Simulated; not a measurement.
## HfC (Fm-3m): free strain along [-110] against strain, fitted and tested on a withheld row

The database entry behind the starting cell differs from later determinations by our own check (about 0.2 % long), so it need not match the best structure at ambient conditions.

System: HfC (Fm-3m), 1 C and 1 Hf in the cell. From the study “HfC (Fm-3m): modes against uniaxial strain along [110]”.

Method: DFT PBEsol, scalar-relativistic, plane waves, PAW; PAW set soft_1. Settings shared by all rows: cutoff 420 eV, 16×16×16 k-mesh. Spin-orbit coupling is left out, which can matter for the heavy elements here. The PAW files were made for PBE; the program adapts parts of them to the functional of the run, but their partial waves stay those of PBE, an approximation that was not tested in this session. Only the zone centre was solved, so an instability at another wavevector cannot show here.

Stress is positive in compression; energies are extrapolated to zero smearing, and E0 is that at rest; the edges not held and the atoms are relaxed in each cell; all runs use 16×16×16 k points and Methfessel-Paxton smearing of 0.2 eV.

The table, with one value held back:

| strain (%) | free strain along [-110] (%) |
| --- | --- |
| -4 | ? |
| -3 | 0.886 |
| -2 | 0.576 |
| -1 | 0.279 |
| 0 | 0.000 |
| 1 | -0.264 |
| 2 | -0.514 |
| 3 | -0.747 |
| 4 | -0.967 |

**Question.** Fit the rows given and predict the free strain along [-110] at strain = -4 %.

**Law.** A free edge answers a strain in proportion at first, so a cubic holds the ratio and its change. In symbols, y = c0 + c1 x + c2 x² + c3 x³, both in %, with free strain along [-110] in %.

**Fit.** Least squares on 8 rows gives c0 = -1.0823e-5, c1 = -0.27201, c2 = 0.00771 and c3 = -3.2828e-5.

```csv
strain (%),computed,fit,computed − fit
-3,0.886,0.8863,-0.0003
-2,0.576,0.5751,0.0009
-1,0.279,0.2797,-0.0007
0,0.000,0.0000,0.0000
1,-0.264,-0.2643,0.0003
2,-0.514,-0.5135,-0.0005
3,-0.747,-0.7475,0.0005
4,-0.967,-0.9668,-0.0002
```

At zero strain the ratio is −c1 = 0.272, the Poisson ratio for this pair of directions.

**Prediction.** At strain = -4 % the law predicts 1.2135 %. The computed value is 1.211 %, 0.0025 below the prediction (0.2 % of it). The row lies beyond the fitted rows, so this is an extrapolation. The miss is 4.8 times the rms residual of the fit, 0.0005.

Measured cost of this study's runs, whether or not they are used above (PBEsol, HfC, 2 atoms, k-mesh 16×16×16, cutoff 420 eV), all on 4 threads of Arm Neoverse V1, shared host:

| run | runs | wall time |
| --- | --- | --- |
| cell relaxation | 10 | 5.5 to 37 s each |
| DFPT phonons | 9 | 16 to 75 s each |

[Logs are printed without paths, hosts, clocks, repeated set-up lines and the standing remarks that a program may print on its own settings, such as how far it seeks lower states.]

[Hosts, paths, dates, database ids (printed as entryN), source tags and the programs' standing remarks are cut or masked in the printed files.]
